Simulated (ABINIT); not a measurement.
## NaCoO2 (R-3m): a self-consistent loop beyond G0W0, cycle by cycle

How far does self-consistency move the gap of NaCoO2 (R-3m)?

Method: PBEsol and many-body steps on it, plane waves, in ABINIT 10.8.3.

This is a report of a sequence of runs, with most program output left out.

### Step 1. Starting point

Symmetry: R-3m, No. 166, trigonal system. The conventional cell has a = 2.881 Å, b = 2.881 Å, c = 15.440 Å, α = 90.00°, β = 90.00°, γ = 120.00°. Nearest to Na lie 6 O at 2.30 Å. Nearest to Co lie 6 O at 1.93 Å. Nearest to O lie 3 Co at 1.93 Å and 3 Na at 2.30 Å. Farther neighbours and most contacts between anions are not listed.

Coordinates:

```cif
data_structure
_symmetry_space_group_name_H-M 'R-3m:H'
_symmetry_Int_Tables_number 166
_cell_length_a 2.8814
_cell_length_b 2.8814
_cell_length_c 15.4400
_cell_angle_alpha 90.000
_cell_angle_beta 90.000
_cell_angle_gamma 120.000
_cell_volume 111.01
loop_
_atom_site_label
_atom_site_type_symbol
_atom_site_symmetry_multiplicity
_atom_site_Wyckoff_symbol
_atom_site_fract_x
_atom_site_fract_y
_atom_site_fract_z
_atom_site_occupancy
Na1 Na 3 a 0.00000 0.00000 0.00000 1
Co1 Co 3 b 0.66667 0.33333 0.83333 1
O1 O 6 c 0.33333 0.66667 0.89726 1
```

The cell and positions are those that the Materials Project relaxed with its own functionals (PBE, PBE+U or r2SCAN), kept fixed.

### Step 2. Empty states on the mesh, 4×4×4 mesh, 47 bands

This step: ABINIT 10.8.3; DFT, PBEsol, plane waves, norm-conserving pseudopotentials.

The sums over transitions need many empty states on a uniform mesh; this step solves for them.

run.abi reads:

```
acell 3*1.0 Angstrom
rprim 
  1.440684582185 0.831779631315 5.146655142004
  -1.440684582185 0.831779631315 5.146655142004
  0.000000000000 -1.663559262711 5.146655141991
ntypat 3
znucl 11 27 8
natom 4
typat 1 2 3 3
xred 
  0.000000000000 0.000000000000 0.000000000000
  0.500000000000 0.500000000000 0.500000000000
  0.230592940000 0.230592940000 0.230592940000
  0.769407060000 0.769407060000 0.769407060000
pp_dirpath "pseudos"
pseudos "Na.upf, Co.upf, O.upf"
ecut 42
ngkpt 4 4 4
nshiftk 1
shiftk 0 0 0
kptopt 1
chksymbreak 0
iscf -2
irdden 1
istwfk *1
nband 47
nbdbuf 4
tolwfr 1e-09
nstep 60
prtvol 0
indata_prefix "in"
outdata_prefix "out"
tmpdata_prefix "tmp"
```

Command:

```bash
$ OMP_NUM_THREADS=1 mpirun -n 8 abinit run.abi > log
```

Elapsed: 11 s, on 8 MPI ranks of Arm Neoverse V2, shared host; peak memory 0.64 GiB; 88 s of CPU time.

Numbers from this step:

```yaml
gap: 0.7864 eV
k_of_the_valence_top: 0.5, 0.25, 0.25
k_of_the_conduction_bottom: 0.5, 0.25, 0.25
least_direct_gap: 0.7864 eV
k_points_computed: 13
lowest_point_of_the_top_converged_band_above_the_valence_top: 35.30 eV
```

On this mesh the gap is 0.786 eV.

The density comes from a self-consistent run that is not shown.

### Step 3. Screening, 4×4×4 mesh, 43 bands, screening to 106.1 eV

The RPA dielectric matrix is built and inverted for each q.

This step: RPA screening on PBEsol, plane waves, norm-conserving pseudopotentials.

Edit run.abi of step 2 so:

```diff
@@ -22,10 +22,11 @@
 chksymbreak 0
-iscf -2
-irdden 1
 istwfk *1
-nband 47
-nbdbuf 4
-tolwfr 1e-09
-nstep 60
-prtvol 0
+occopt 1
+irdwfk 1
+optdriver 3
+nband 43
+ecuteps 3.9
+inclvkb 2
+awtr 1
+symchi 1
 indata_prefix "in"
```

Elapsed: 22 s, on 8 MPI ranks; peak memory 3.1 GiB.

This step gave:

* ε∞ with local fields, on this mesh, along the program's q direction: 10.34
* the same without local fields: 11.15
* plasma frequency: 37.63 eV
* plane waves in the screening matrix: 99

Local fields lower ε∞ by 7 %.

### Step 4. G0W0

The self-energy is evaluated for the states that the input lists, and the levels follow from it, in one-shot runs by the linearised quasiparticle equation.

This step: G0W0 on PBEsol, plane waves, norm-conserving pseudopotentials.

Edit run.abi of step 3 so:

```diff
@@ -25,8 +25,17 @@
 irdwfk 1
-optdriver 3
+optdriver 4
 nband 43
+gwcalctyp 0
+ecutsigx 42
+symsigma 1
+nkptgw 2
+kptgw 
+  0.5000000000 0.2500000000 0.2500000000
+  0.0000000000 0.0000000000 0.0000000000
+bdgw 
+  18 21
+  17 21
 ecuteps 3.9
-inclvkb 2
-awtr 1
-symchi 1
+irdscr 1
+ppmodel 1
 indata_prefix "in"
```

Run time: 5.6 s. Hardware: 8 MPI ranks; peak memory 2.3 GiB.

Numbers from this step:

```yaml
g0w0_gap_on_the_points_computed: 1.753 eV
starting_gap_on_the_mesh: 0.7864 eV
k_of_the_valence_top: 0.5, 0.25, 0.25
k_of_the_conduction_bottom: 0.5, 0.25, 0.25
z_at_the_valence_top: 0.713
z_at_the_conduction_bottom: 0.732
least_direct_g0w0_gap_on_the_computed_points: 1.753 eV
```

The gap on the mesh goes from 0.79 eV to 1.75 eV, a correction of +0.97 eV.

### Step 5. evGW0, cycle 1

This step: evGW0 on PBEsol, plane waves, norm-conserving pseudopotentials.

Edit run.abi of step 4 so:

```diff
@@ -27,12 +27,34 @@
 nband 43
-gwcalctyp 0
+gwcalctyp 10
 ecutsigx 42
 symsigma 1
-nkptgw 2
+nkptgw 13
 kptgw 
+  0.0000000000 0.0000000000 0.0000000000
+  0.2500000000 0.0000000000 0.0000000000
+  0.5000000000 0.0000000000 0.0000000000
+  0.2500000000 0.2500000000 0.0000000000
+  0.5000000000 0.2500000000 0.0000000000
+  -0.2500000000 0.2500000000 0.0000000000
+  0.5000000000 0.5000000000 0.0000000000
+  0.2500000000 0.2500000000 0.2500000000
   0.5000000000 0.2500000000 0.2500000000
-  0.0000000000 0.0000000000 0.0000000000
+  -0.2500000000 0.2500000000 0.2500000000
+  0.5000000000 0.5000000000 0.2500000000
+  -0.2500000000 0.5000000000 0.2500000000
+  0.5000000000 0.5000000000 0.5000000000
 bdgw 
-  18 21
-  17 21
+  11 23
+  11 23
+  11 23
+  11 23
+  11 23
+  11 23
+  11 23
+  11 23
+  11 23
+  11 23
+  11 23
+  11 23
+  11 23
 ecuteps 3.9
```

Wall time 78 s (8 MPI ranks); peak memory 6.5 GiB.

Numbers from this step:

```yaml
quasiparticle_gap_on_the_mesh: 2.089 eV
gap_of_the_density_functional_on_the_mesh: 0.7864 eV
k_of_the_valence_top: 0.5, 0.25, 0.25
k_of_the_conduction_bottom: 0.5, 0.25, 0.25
z_at_the_valence_top: 0.713
z_at_the_conduction_bottom: 0.732
least_direct_quasiparticle_gap_on_the_computed_points: 2.089 eV
```

Against G0W0 in ABINIT (4×4×4 mesh, 43 bands, screening to 106.1 eV, Godby-Needs plasmon pole), the gap moves by +0.336 eV. This first cycle still uses the starting levels; it takes the full correction, at all points of the mesh, and its linearised value is 1.753 eV.

### Step 6. evGW0, cycle 2

The corrected levels of the last cycle go back in.

Edit run.abi of step 5 so:

```diff
@@ -62,2 +62,3 @@
 ppmodel 1
+irdqps 1
 indata_prefix "in"
```

It took 78 s on 8 MPI ranks; peak memory 6.5 GiB; 10 min of CPU time.

This step gave:

```yaml
quasiparticle_gap_on_the_mesh: 1.957 eV
gap_of_the_density_functional_on_the_mesh: 0.7864 eV
k_of_the_valence_top: 0.5, 0.25, 0.25
k_of_the_conduction_bottom: 0.5, 0.25, 0.25
least_direct_quasiparticle_gap_on_the_computed_points: 1.957 eV
```

Against the cycle before, the gap moves by −0.132 eV.

### Step 7. evGW0, cycle 3

run.abi is that of step 6.

It took 78 s on 8 MPI ranks; peak memory 6.5 GiB.

This step gave:

```
quasiparticle gap on the mesh                         : 1.963 eV
gap of the density functional on the mesh             : 0.7864 eV
k of the valence top                                  : 0.5, 0.25, 0.25
k of the conduction bottom                            : 0.5, 0.25, 0.25
least direct quasiparticle gap on the computed points : 1.963 eV
```

Against the cycle before, the gap moves by +0.006 eV.

### Step 8. Screening, 4×4×4 mesh, 43 bands, screening to 106.1 eV

This step: RPA screening on PBEsol, plane waves, norm-conserving pseudopotentials.

run.abi reads:

```
acell 3*1.0 Angstrom
rprim 
  1.440684582185 0.831779631315 5.146655142004
  -1.440684582185 0.831779631315 5.146655142004
  0.000000000000 -1.663559262711 5.146655141991
ntypat 3
znucl 11 27 8
natom 4
typat 1 2 3 3
xred 
  0.000000000000 0.000000000000 0.000000000000
  0.500000000000 0.500000000000 0.500000000000
  0.230592940000 0.230592940000 0.230592940000
  0.769407060000 0.769407060000 0.769407060000
pp_dirpath "pseudos"
pseudos "Na.upf, Co.upf, O.upf"
ecut 42
ngkpt 4 4 4
nshiftk 1
shiftk 0 0 0
kptopt 1
chksymbreak 0
istwfk *1
occopt 1
irdwfk 1
optdriver 3
nband 43
ecuteps 3.9
inclvkb 2
awtr 1
symchi 1
gwcalctyp 10
mbpt_sciss 1.273 eV
nqptdm 1
qptdm 
  0 0 0
indata_prefix "in"
outdata_prefix "out"
tmpdata_prefix "tmp"
```

Wall time 4.3 s (8 MPI ranks); peak memory 1.7 GiB.

Numbers from this step:

* ε∞ with local fields, on this mesh, along the program's q direction: 7.127
* the same without local fields: 7.642
* plasma frequency: 37.63 eV
* plane waves in the screening matrix: 99

This screening uses the functional's bands under a rigid shift, the mean opening of the cycle before.

### Step 9. Screening, 4×4×4 mesh, 43 bands, screening to 106.1 eV

This step: RPA screening on PBEsol from quasiparticle energies, plane waves, norm-conserving pseudopotentials.

Edit run.abi of step 8 so:

```diff
@@ -31,7 +31,18 @@
 symchi 1
+irdqps 1
 gwcalctyp 10
-mbpt_sciss 1.273 eV
-nqptdm 1
+nqptdm 12
 qptdm 
-  0 0 0
+  0.2500000000 0.0000000000 0.0000000000
+  0.5000000000 0.0000000000 0.0000000000
+  0.2500000000 0.2500000000 0.0000000000
+  0.5000000000 0.2500000000 0.0000000000
+  -0.2500000000 0.2500000000 0.0000000000
+  0.5000000000 0.5000000000 0.0000000000
+  0.2500000000 0.2500000000 0.2500000000
+  0.5000000000 0.2500000000 0.2500000000
+  -0.2500000000 0.2500000000 0.2500000000
+  0.5000000000 0.5000000000 0.2500000000
+  -0.2500000000 0.5000000000 0.2500000000
+  0.5000000000 0.5000000000 0.5000000000
 indata_prefix "in"
```

mrgscr.stdin reads:

```
2
merged
q0_SCR
out_SCR
1
```

Command:

```bash
$ OMP_NUM_THREADS=1 mpirun -n 8 abinit run.abi > log; mrgscr < mrgscr.stdin
```

It took 20 s on 8 MPI ranks; peak memory 3 GiB.

This step gave:

```yaml
plasma_frequency: 37.63 eV
plane_waves_in_the_screening_matrix: 99
```

This screening reads the quasiparticle levels of the cycle before.

### Step 10. evGW, cycle 1

This step: evGW on PBEsol, plane waves, norm-conserving pseudopotentials.

Edit run.abi of step 9 so:

```diff
@@ -25,12 +25,10 @@
 irdwfk 1
-optdriver 3
+optdriver 4
 nband 43
-ecuteps 3.9
-inclvkb 2
-awtr 1
-symchi 1
-irdqps 1
 gwcalctyp 10
-nqptdm 12
-qptdm 
+ecutsigx 42
+symsigma 1
+nkptgw 13
+kptgw 
+  0.0000000000 0.0000000000 0.0000000000
   0.2500000000 0.0000000000 0.0000000000
@@ -47,2 +45,20 @@
   0.5000000000 0.5000000000 0.5000000000
+bdgw 
+  11 23
+  11 23
+  11 23
+  11 23
+  11 23
+  11 23
+  11 23
+  11 23
+  11 23
+  11 23
+  11 23
+  11 23
+  11 23
+ecuteps 3.9
+irdscr 1
+ppmodel 1
+irdqps 1
 indata_prefix "in"
```

Command:

```bash
$ OMP_NUM_THREADS=1 mpirun -n 8 abinit run.abi > log
```

The job ended after 78 s (8 MPI ranks; peak memory 6.5 GiB; 10 min of CPU time).

Numbers from this step:

```yaml
quasiparticle_gap_on_the_mesh: 2.531 eV
gap_of_the_density_functional_on_the_mesh: 0.7864 eV
k_of_the_valence_top: 0.5, 0.25, 0.25
k_of_the_conduction_bottom: 0.5, 0.25, 0.25
least_direct_quasiparticle_gap_on_the_computed_points: 2.531 eV
```

Against G0W0 in ABINIT (4×4×4 mesh, 43 bands, screening to 106.1 eV, Godby-Needs plasmon pole), the gap moves by +0.778 eV.

### Step 11. Screening, 4×4×4 mesh, 43 bands, screening to 106.1 eV

This step: RPA screening on PBEsol, plane waves, norm-conserving pseudopotentials.

run.abi reads:

```
acell 3*1.0 Angstrom
rprim 
  1.440684582185 0.831779631315 5.146655142004
  -1.440684582185 0.831779631315 5.146655142004
  0.000000000000 -1.663559262711 5.146655141991
ntypat 3
znucl 11 27 8
natom 4
typat 1 2 3 3
xred 
  0.000000000000 0.000000000000 0.000000000000
  0.500000000000 0.500000000000 0.500000000000
  0.230592940000 0.230592940000 0.230592940000
  0.769407060000 0.769407060000 0.769407060000
pp_dirpath "pseudos"
pseudos "Na.upf, Co.upf, O.upf"
ecut 42
ngkpt 4 4 4
nshiftk 1
shiftk 0 0 0
kptopt 1
chksymbreak 0
istwfk *1
occopt 1
irdwfk 1
optdriver 3
nband 43
ecuteps 3.9
inclvkb 2
awtr 1
symchi 1
gwcalctyp 10
mbpt_sciss 1.862 eV
nqptdm 1
qptdm 
  0 0 0
indata_prefix "in"
outdata_prefix "out"
tmpdata_prefix "tmp"
```

It took 4.6 s on 8 MPI ranks; peak memory 1.6 GiB; 36 s of CPU time.

This step gave:

```yaml
eps_infinity_with_local_fields_on_this_mesh_along_the_program_s_q_direction: 6.409
the_same_without_local_fields: 6.856
plasma_frequency: 37.63 eV
plane_waves_in_the_screening_matrix: 99
```

This screening uses the functional's bands under a rigid shift, the mean opening of the cycle before.

### Step 12. Screening, 4×4×4 mesh, 43 bands, screening to 106.1 eV

This step: RPA screening on PBEsol from quasiparticle energies, plane waves, norm-conserving pseudopotentials.

Edit run.abi of step 11 so:

```diff
@@ -31,7 +31,18 @@
 symchi 1
+irdqps 1
 gwcalctyp 10
-mbpt_sciss 1.862 eV
-nqptdm 1
+nqptdm 12
 qptdm 
-  0 0 0
+  0.2500000000 0.0000000000 0.0000000000
+  0.5000000000 0.0000000000 0.0000000000
+  0.2500000000 0.2500000000 0.0000000000
+  0.5000000000 0.2500000000 0.0000000000
+  -0.2500000000 0.2500000000 0.0000000000
+  0.5000000000 0.5000000000 0.0000000000
+  0.2500000000 0.2500000000 0.2500000000
+  0.5000000000 0.2500000000 0.2500000000
+  -0.2500000000 0.2500000000 0.2500000000
+  0.5000000000 0.5000000000 0.2500000000
+  -0.2500000000 0.5000000000 0.2500000000
+  0.5000000000 0.5000000000 0.5000000000
 indata_prefix "in"
```

mrgscr.stdin is that of step 9.

Command:

```bash
$ OMP_NUM_THREADS=1 mpirun -n 8 abinit run.abi > log; mrgscr < mrgscr.stdin
```

It took 23 s on 8 MPI ranks; peak memory 3 GiB.

This step gave:

```
plasma frequency                    : 37.63 eV
plane waves in the screening matrix : 99
```

This screening reads the quasiparticle levels of the cycle before.

### Step 13. evGW, cycle 2

This step: evGW on PBEsol, plane waves, norm-conserving pseudopotentials.

Edit run.abi of step 12 so:

```diff
@@ -25,12 +25,10 @@
 irdwfk 1
-optdriver 3
+optdriver 4
 nband 43
-ecuteps 3.9
-inclvkb 2
-awtr 1
-symchi 1
-irdqps 1
 gwcalctyp 10
-nqptdm 12
-qptdm 
+ecutsigx 42
+symsigma 1
+nkptgw 13
+kptgw 
+  0.0000000000 0.0000000000 0.0000000000
   0.2500000000 0.0000000000 0.0000000000
@@ -47,2 +45,20 @@
   0.5000000000 0.5000000000 0.5000000000
+bdgw 
+  11 23
+  11 23
+  11 23
+  11 23
+  11 23
+  11 23
+  11 23
+  11 23
+  11 23
+  11 23
+  11 23
+  11 23
+  11 23
+ecuteps 3.9
+irdscr 1
+ppmodel 1
+irdqps 1
 indata_prefix "in"
```

Command:

```bash
$ OMP_NUM_THREADS=1 mpirun -n 8 abinit run.abi > log
```

The job ended after 84 s (8 MPI ranks; peak memory 6.5 GiB; 11 min of CPU time).

Numbers from this step:

- quasiparticle gap on the mesh: 2.683 eV
- gap of the density functional on the mesh: 0.7864 eV
- k of the valence top: 0.5, 0.25, 0.25
- k of the conduction bottom: 0.5, 0.25, 0.25
- least direct quasiparticle gap on the computed points: 2.683 eV

Against the cycle before, the gap moves by +0.152 eV.

### Step 14. Screening, 4×4×4 mesh, 43 bands, screening to 106.1 eV

This step: RPA screening on PBEsol, plane waves, norm-conserving pseudopotentials.

run.abi reads:

```
acell 3*1.0 Angstrom
rprim 
  1.440684582185 0.831779631315 5.146655142004
  -1.440684582185 0.831779631315 5.146655142004
  0.000000000000 -1.663559262711 5.146655141991
ntypat 3
znucl 11 27 8
natom 4
typat 1 2 3 3
xred 
  0.000000000000 0.000000000000 0.000000000000
  0.500000000000 0.500000000000 0.500000000000
  0.230592940000 0.230592940000 0.230592940000
  0.769407060000 0.769407060000 0.769407060000
pp_dirpath "pseudos"
pseudos "Na.upf, Co.upf, O.upf"
ecut 42
ngkpt 4 4 4
nshiftk 1
shiftk 0 0 0
kptopt 1
chksymbreak 0
istwfk *1
occopt 1
irdwfk 1
optdriver 3
nband 43
ecuteps 3.9
inclvkb 2
awtr 1
symchi 1
gwcalctyp 10
mbpt_sciss 2.015 eV
nqptdm 1
qptdm 
  0 0 0
indata_prefix "in"
outdata_prefix "out"
tmpdata_prefix "tmp"
```

Wall time 4.6 s (8 MPI ranks); peak memory 1.6 GiB; 36 s of CPU time.

Numbers from this step:

| Item | Value |
| --- | --- |
| ε∞ with local fields, on this mesh, along the program's q direction | 6.256 |
| the same without local fields | 6.688 |
| plasma frequency | 37.63 eV |
| plane waves in the screening matrix | 99 |

This screening uses the functional's bands under a rigid shift, the mean opening of the cycle before.

### Step 15. Screening, 4×4×4 mesh, 43 bands, screening to 106.1 eV

This step: RPA screening on PBEsol from quasiparticle energies, plane waves, norm-conserving pseudopotentials.

Edit run.abi of step 14 so:

```diff
@@ -31,7 +31,18 @@
 symchi 1
+irdqps 1
 gwcalctyp 10
-mbpt_sciss 2.015 eV
-nqptdm 1
+nqptdm 12
 qptdm 
-  0 0 0
+  0.2500000000 0.0000000000 0.0000000000
+  0.5000000000 0.0000000000 0.0000000000
+  0.2500000000 0.2500000000 0.0000000000
+  0.5000000000 0.2500000000 0.0000000000
+  -0.2500000000 0.2500000000 0.0000000000
+  0.5000000000 0.5000000000 0.0000000000
+  0.2500000000 0.2500000000 0.2500000000
+  0.5000000000 0.2500000000 0.2500000000
+  -0.2500000000 0.2500000000 0.2500000000
+  0.5000000000 0.5000000000 0.2500000000
+  -0.2500000000 0.5000000000 0.2500000000
+  0.5000000000 0.5000000000 0.5000000000
 indata_prefix "in"
```

mrgscr.stdin is that of step 12.

Command:

```bash
$ OMP_NUM_THREADS=1 mpirun -n 8 abinit run.abi > log; mrgscr < mrgscr.stdin
```

Wall time 23 s (8 MPI ranks); peak memory 3 GiB; 3 min of CPU time.

Numbers from this step:

```yaml
plasma_frequency: 37.63 eV
plane_waves_in_the_screening_matrix: 99
```

This screening reads the quasiparticle levels of the cycle before.

(Continued in part 2 of 2.)

[Paths, hosts, dates, memory and timing lines, banners, echoed tables and standing remarks are left out of the program output.]

[Logs are printed without paths, hosts, clocks, repeated set-up lines and the standing remarks that a program may print on its own settings, such as how far it seeks lower states.]

[Runs of the session that timed out or met a known fault of the program may be left out.]

[Hosts, paths, dates, database ids (printed as entryN), source tags and the programs' standing remarks are cut or masked in the printed files.]

[G0W0 gaps are taken among the corrected bands and points alone; a level outside them can change the order at an edge.]

[Where the unnamed code stands beside ABINIT at settings called matched, ABINIT's density can come from a denser mesh and the files from another edition; pairs whose starting gaps differed by over 0.03 eV were left out, so agreement reads better than it is.]
